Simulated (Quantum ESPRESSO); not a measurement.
# Monolayer T-CdI2, strain +3 %: surface electronic structure

Wanted: the bands by layer, the work function or ionisation potential, and valence spectra of monolayer T-CdI2, strain +3 %. Spin–orbit coupling is left out of the bands unless a step names it.

Method: DFT, PBEsol, plane waves, ultrasoft GBRV pseudopotentials, scalar-relativistic, in Quantum ESPRESSO 7.5.

Most raw output is cut from this account.

## 1. Starting point

The cell holds 3 atoms: 2 I and 1 Cd. Its edges and angles: a = 4.371 Å, b = 4.371 Å, c = 18.419 Å, α = 90.0°, β = 90.0°, γ = 120.0°. It derives from CdI2. How the cell was made: sheets cut from a layered crystal; 1 sheet; biaxial strain (%): 3. Regions: L1, 1 atom (1 I); L2, 1 atom (1 Cd); L3, 1 atom (1 I). Vacuum lies along c.

## 2. Self-consistent run

The self-consistent run comes first.

Input file scf.in:

```
&control
  calculation = 'scf'
  prefix = 'pes'
  outdir = './tmp'
  pseudo_dir = './pp'
  tprnfor = .true.
/
&system
  ibrav = 0
  nat = 3
  ntyp = 2
  ecutwfc = 40.0
  ecutrho = 200.0
  occupations = 'smearing'
  nbnd = 21
  smearing = 'fd'
  degauss = 0.00147
/
&electrons
  conv_thr = 1.8e-08
  mixing_beta = 0.3
  electron_maxstep = 120
  mixing_mode = 'local-TF'
/
ATOMIC_SPECIES
I 126.9045 i_pbesol_v1.uspp.F.UPF
Cd 112.4140 cd_pbesol_v1.uspp.F.UPF
CELL_PARAMETERS angstrom
 4.371320190 0.000000000 0.000000000
 -2.185660090 3.785672570 0.000000000
 0.000000000 0.000000000 18.418527020
ATOMIC_POSITIONS crystal
I 0.333333330 0.666666670 0.588472060
Cd 0.000000000 0.000000000 0.500000000
I 0.666666670 0.333333330 0.411527940
K_POINTS automatic
6 6 1 0 0 0
```

On the command line:

```console
$ OMP_NUM_THREADS=1 mpirun -n 8 pw.x -nk 4 -in scf.in > scf.out
```

It took 10 s on 8 MPI ranks of AMD EPYC 7B13 (Zen 3), shared host.

Numbers from this step:

| Property | Result |
| --- | --- |
| free energy | -3331.4780 eV |
| Fermi energy | -1.949 eV |
| gap on the k-mesh | 2.575 eV |

## 3. Planar potential and vacuum level

pp.x writes the bare plus Hartree potential and average.x takes its planar mean, whose flat part in the vacuum is the vacuum level.

Input file pp.in:

```
&inputpp
  prefix = 'pes'
  outdir = './tmp'
  filplot = 'v.dat'
  plot_num = 11
/
```

Input file average.in:

```
1
v.dat
1.0
400
3
3.779
```

On the command line:

```console
$ OMP_NUM_THREADS=1 pp.x -in pp.in > pp.out
$ OMP_NUM_THREADS=1 average.x < average.in > average.out
```

Elapsed: 3.9 s, on 1 MPI rank.

Numbers from this step:

- ionisation potential, upper face: 6.523 eV
- upper vacuum level less the lowest empty level (Kohn–Sham affinity): 3.948 eV
- ionisation potential, lower face: 6.523 eV

From the valence-band maximum. Planar mean, electrostatic potential against z:

```csv
z (Å),"planar mean, electrostatic potential (eV)"
0.0,6.52
0.5,6.52
1.0,6.52
1.5,6.52
2.0,6.52
2.5,6.52
3.0,6.52
3.5,6.52
4.0,6.52
4.5,6.52
5.0,6.50
5.5,6.42
6.0,6.07
6.5,4.52
7.0,-2.09
7.5,-8.87
8.0,-6.07
8.5,-1.50
9.0,-2.97
9.5,-2.69
10.0,-1.72
10.5,-7.08
11.0,-8.32
11.5,-0.626
12.0,4.95
12.5,6.16
13.0,6.44
13.5,6.50
14.0,6.52
14.5,6.52
15.0,6.52
15.5,6.52
16.0,6.52
16.5,6.52
17.0,6.52
17.5,6.52
18.0,6.52
```

## 4. Bands by layer

The bands are solved at chosen points on the fixed potential, and their plane-wave coefficients give each state's share by layer.

Input file bands.in:

```
&control
  calculation = 'bands'
  prefix = 'pes'
  outdir = './tmp'
  pseudo_dir = './pp'
  verbosity = 'high'
/
&system
  ibrav = 0
  nat = 3
  ntyp = 2
  ecutwfc = 40.0
  ecutrho = 200.0
  occupations = 'smearing'
  nbnd = 21
  smearing = 'fd'
  degauss = 0.00147
/
&electrons
  conv_thr = 1.8e-08
  mixing_beta = 0.3
  electron_maxstep = 120
  mixing_mode = 'local-TF'
  diago_full_acc = .true.
/
ATOMIC_SPECIES
I 126.9045 i_pbesol_v1.uspp.F.UPF
Cd 112.4140 cd_pbesol_v1.uspp.F.UPF
CELL_PARAMETERS angstrom
 4.371320190 0.000000000 0.000000000
 -2.185660090 3.785672570 0.000000000
 0.000000000 0.000000000 18.418527020
ATOMIC_POSITIONS crystal
I 0.333333330 0.666666670 0.588472060
Cd 0.000000000 0.000000000 0.500000000
I 0.666666670 0.333333330 0.411527940
K_POINTS crystal
48
 0.33333333 0.33333333 0.00000000 1
 0.31666667 0.31666667 0.00000000 1
 0.30000000 0.30000000 0.00000000 1
 0.28333333 0.28333333 0.00000000 1
 0.26666667 0.26666667 0.00000000 1
 0.25000000 0.25000000 0.00000000 1
 ! [... 40 more points ...]
 0.36666667 0.26666667 0.00000000 1
 0.35000000 0.30000000 0.00000000 1
```

On the command line:

```console
$ OMP_NUM_THREADS=1 mpirun -n 8 pw.x -nk 8 -in bands.in > bands.out
```

Wall time 18 s (8 MPI ranks); 2.3 min of CPU time.

A(k,E), total over k along the path and E. Zero: valence-band maximum.

Ten even steps from '_' (0.0 eV⁻¹) to '@' (5.3 eV⁻¹), each cell a mean:
```
____..::--==++--::==##@@@@@@%%++--::..____________..::..____
______________::++--..______......::::::::::::::::..________
__________________..::..__..::::....________________________
______________________..::..________________________________
::........::::::::______________....____________________..::
____......________::::::::::::::....::::::..____..::::::..__
__________________________________________..::::..__________
____________________________________________________________
____________________________________________________________
____________________________________________________________
..::::::::::::--==++++**##**++--------==============--::::..
==--------==++++==**%%######%%%%##++::..............::----==
____..::::....--++--__________::----++++++++++====--::..____
------::--====::__________________::::..____......::--------
++====--::..__________________________::::::......::::--==++
____________..::::::::::::::::::::::::______........________
::::::::::::..________________________::::::::::::::::::::::
____________________________________________________________
____________________________________________________________
____________________________________________________________
____________________________________________________________
____________________________________________________________
```
Columns: k along the path (Å⁻¹) from 0 to 2.27; rows upwards: E (eV) from -6.75 to 6.16.

A(k,E), top over k along the path and E. Zero: valence-band maximum.

Values in eV⁻¹, 12 rows by 16 columns, each cell a mean:
```
0.04 0.18 0.30 0.50 0.55 0.55 0.62 0.60 0.43 0.28 0.22 0.21 0.21 0.26 0.16 0.04
0.01 0.01 0.01 0.02 0.07 0.24 0.24 0.24 0.22 0.15 0.08 0.08 0.09 0.03 0.01 0.01
0.22 0.21 0.20 0.19 0.18 0.14 0.05 0.09 0.17 0.17 0.09 0.02 0.02 0.04 0.18 0.22
0.02 0.02 0.02 0.02 0.02 0.07 0.16 0.12 0.03 0.03 0.11 0.20 0.21 0.18 0.05 0.02
0.01 0.01 0.01 0.01 0.02 0.02 0.02 0.02 0.02 0.02 0.02 0.02 0.02 0.02 0.01 0.01
0.20 0.26 0.28 0.30 0.47 0.60 0.72 0.64 0.41 0.39 0.45 0.50 0.51 0.44 0.27 0.19
0.41 0.46 0.62 0.64 0.81 0.82 0.73 0.81 0.97 0.77 0.64 0.54 0.46 0.43 0.43 0.42
0.76 0.65 0.51 0.47 0.15 0.03 0.03 0.03 0.08 0.26 0.29 0.23 0.23 0.34 0.60 0.76
0.11 0.14 0.19 0.20 0.20 0.20 0.21 0.20 0.20 0.20 0.21 0.27 0.28 0.27 0.18 0.11
0.14 0.12 0.05 0.02 0.01 0.01 0.01 0.01 0.01 0.01 0.04 0.13 0.18 0.18 0.16 0.14
0.01 0.01 0.01 0.00 0.00 0.00 0.00 0.00 0.00 0.00 0.00 0.01 0.01 0.01 0.01 0.01
0.00 0.00 0.00 0.00 0.00 0.00 0.00 0.00 0.00 0.00 0.00 0.01 0.01 0.01 0.01 0.00
```
Columns: k along the path (Å⁻¹) from 0 to 2.27; rows upwards: E (eV) from -6.75 to 6.16.

A(k,E), middle over k along the path and E. Zero: valence-band maximum.

Values in eV⁻¹, 12 rows by 16 columns, each cell a mean:
```
0.05 0.17 0.23 0.34 0.33 0.40 0.56 0.50 0.24 0.14 0.11 0.09 0.08 0.12 0.11 0.04
0.01 0.01 0.01 0.02 0.04 0.11 0.11 0.11 0.12 0.09 0.04 0.03 0.04 0.01 0.01 0.01
0.21 0.20 0.20 0.24 0.22 0.15 0.04 0.09 0.20 0.22 0.11 0.02 0.01 0.04 0.17 0.20
0.01 0.02 0.02 0.02 0.02 0.08 0.18 0.14 0.03 0.03 0.13 0.20 0.21 0.18 0.04 0.02
0.01 0.01 0.01 0.01 0.01 0.01 0.01 0.01 0.01 0.01 0.01 0.01 0.01 0.01 0.01 0.01
0.06 0.08 0.08 0.09 0.10 0.11 0.14 0.12 0.07 0.08 0.09 0.10 0.11 0.10 0.08 0.06
0.12 0.10 0.11 0.15 0.26 0.26 0.20 0.24 0.30 0.25 0.21 0.19 0.18 0.14 0.11 0.12
0.29 0.27 0.25 0.24 0.07 0.02 0.01 0.01 0.04 0.14 0.14 0.09 0.09 0.14 0.24 0.29
0.08 0.11 0.17 0.22 0.23 0.23 0.23 0.23 0.23 0.23 0.19 0.16 0.13 0.13 0.10 0.08
0.14 0.11 0.04 0.02 0.01 0.01 0.01 0.01 0.01 0.01 0.03 0.12 0.17 0.17 0.15 0.14
0.00 0.00 0.00 0.00 0.00 0.00 0.00 0.00 0.00 0.00 0.00 0.01 0.01 0.01 0.01 0.00
0.00 0.00 0.00 0.00 0.00 0.00 0.00 0.00 0.00 0.00 0.00 0.05 0.07 0.06 0.04 0.00
```
Columns: k along the path (Å⁻¹) from 0 to 2.27; rows upwards: E (eV) from -6.75 to 6.16.

Peaks of A(k,E) at the labelled points: for each region the eleven nearest the zero at most, each over 6 % of that point's highest, and the highest may be left out; weight and spread sum the levels within three half widths or 0.3 eV, so near peaks share levels. Peaks of the spectral function, the first 40 of 60 rows:

```csv
point,weight on,E (eV),A (1/eV),weight near the peak,rms spread of levels (eV)
K,total,-3.63,4.014,1,0
K,total,-2.21,8.102,2,0
K,total,-1.77,4.255,1,0
K,total,-0.35,7.99,2,0
K,total,3.31,3.979,1,0
K,top,-3.63,0.872,0.216,0
K,top,-2.21,2.319,0.57,0
K,top,-1.77,1.53,0.365,0
K,top,-0.35,2.607,0.653,0
K,top,3.31,1.056,0.265,0
K,middle,-3.63,0.895,0.224,0
K,middle,-2.21,1.32,0.33,0
K,middle,-1.79,0.137,0.022,0
K,middle,-0.35,0.756,0.189,0
K,middle,3.31,0.97,0.244,0
Γ,total,-2.97,3.965,1,0
Γ,total,-0.49,5.811,3,0.079
Γ,total,-0.33,9.262,5,0.177
Γ,total,-0.05,8.673,4,0.141
Γ,total,2.75,4.014,1,0
Γ,total,4.33,4.034,1,0
Γ,total,5.85,5.382,4,0.098
Γ,total,6.07,12.2,4,0.098
Γ,top,-2.97,0.963,0.242,0
Γ,top,-0.33,3.096,1.656,0.174
Γ,top,-0.05,3.001,1.371,0.141
Γ,top,2.75,0.816,0.203,0
Γ,top,4.33,1.079,0.268,0
Γ,top,5.87,0.966,0.816,0.093
Γ,top,6.07,2.598,0.816,0.093
Γ,middle,-2.97,1.117,0.283,0
Γ,middle,-0.49,0.628,0.252,0.084
Γ,middle,-0.33,0.618,0.383,0.188
Γ,middle,-0.05,0.574,0.253,0.141
Γ,middle,2.75,0.938,0.235,0
Γ,middle,4.33,0.464,0.114,0
Γ,middle,6.07,2.909,0.751,0.034
M,total,-3.69,4.001,1,0
M,total,-2.67,4.042,1,0
M,total,-1.39,4.88,2,0.079
```

States with weight above 0.08 nearest the zero at K of the zone, within the window kept, -7.0 to 6.3 eV (levels that the program groups as degenerate share a row):

```csv
E (eV),"weight, total","weight, top","weight, middle"
-3.63,1.00,0.22,0.22
-2.20,2.00,0.57,0.33
-1.77,1.00,0.36,0.02
-0.35,2.00,0.65,0.19
3.32,1.00,0.27,0.24
```

States with weight above 0.08 nearest the zero at Γ of the zone, within the window kept, -7.0 to 6.3 eV (levels that the program groups as degenerate share a row):

```csv
E (eV),"weight, total","weight, top","weight, middle"
-2.97,1.00,0.24,0.28
-0.50,1.00,0.28,0.13
-0.33,2.00,0.68,0.12
-0.05,2.00,0.70,0.13
2.75,1.00,0.20,0.23
4.33,1.00,0.27,0.11
5.85,1.00,0.17,0.02
6.07,2.00,0.32,0.70
6.09,1.00,0.33,0.03
```

States with weight above 0.08 nearest the zero at M of the zone, within the window kept, -7.0 to 6.3 eV (levels that the program groups as degenerate share a row):

```csv
E (eV),"weight, total","weight, top","weight, middle"
-6.98,1.00,0.06,0.62
-3.69,1.00,0.23,0.21
-2.67,1.00,0.31,0.12
-1.39,1.00,0.30,0.11
-1.24,1.00,0.31,0.14
-0.24,1.00,0.29,0.12
-0.10,1.00,0.39,0.03
2.58,1.00,0.24,0.25
5.17,1.00,0.29,0.11
```

## 5. Outcome

| Item | Value |
| --- | --- |
| ionisation potential | 6.52 eV |
| electron affinity (Kohn–Sham) | 3.95 eV |

What this shows: The valence top of monolayer T-CdI2, strain +3 % lies 6.52 eV below the vacuum and the lowest empty level 3.95 eV. The gap on the path is indirect, from a point between Γ and M to M. The strain counts from the parent's lattice, not from this functional's own. Spin–orbit coupling is left out, which matters for the heavy atoms here. The affinity uses the Kohn–Sham gap, which is too small, so the true affinity is lower and the true ionisation potential usually higher.

[Logs are printed without paths, hosts, clocks, repeated set-up lines and the standing remarks that a program may print on its own settings, such as how far it seeks lower states.]

[Hosts, paths, dates, database ids (printed as entryN), source tags and the programs' standing remarks are cut or masked in the printed files.]

[Maps of the electrostatic potential energy from the unnamed code leave out the sawtooth potential of an applied field or a dipole correction, so their vacuum need not be flat; work functions include it.]
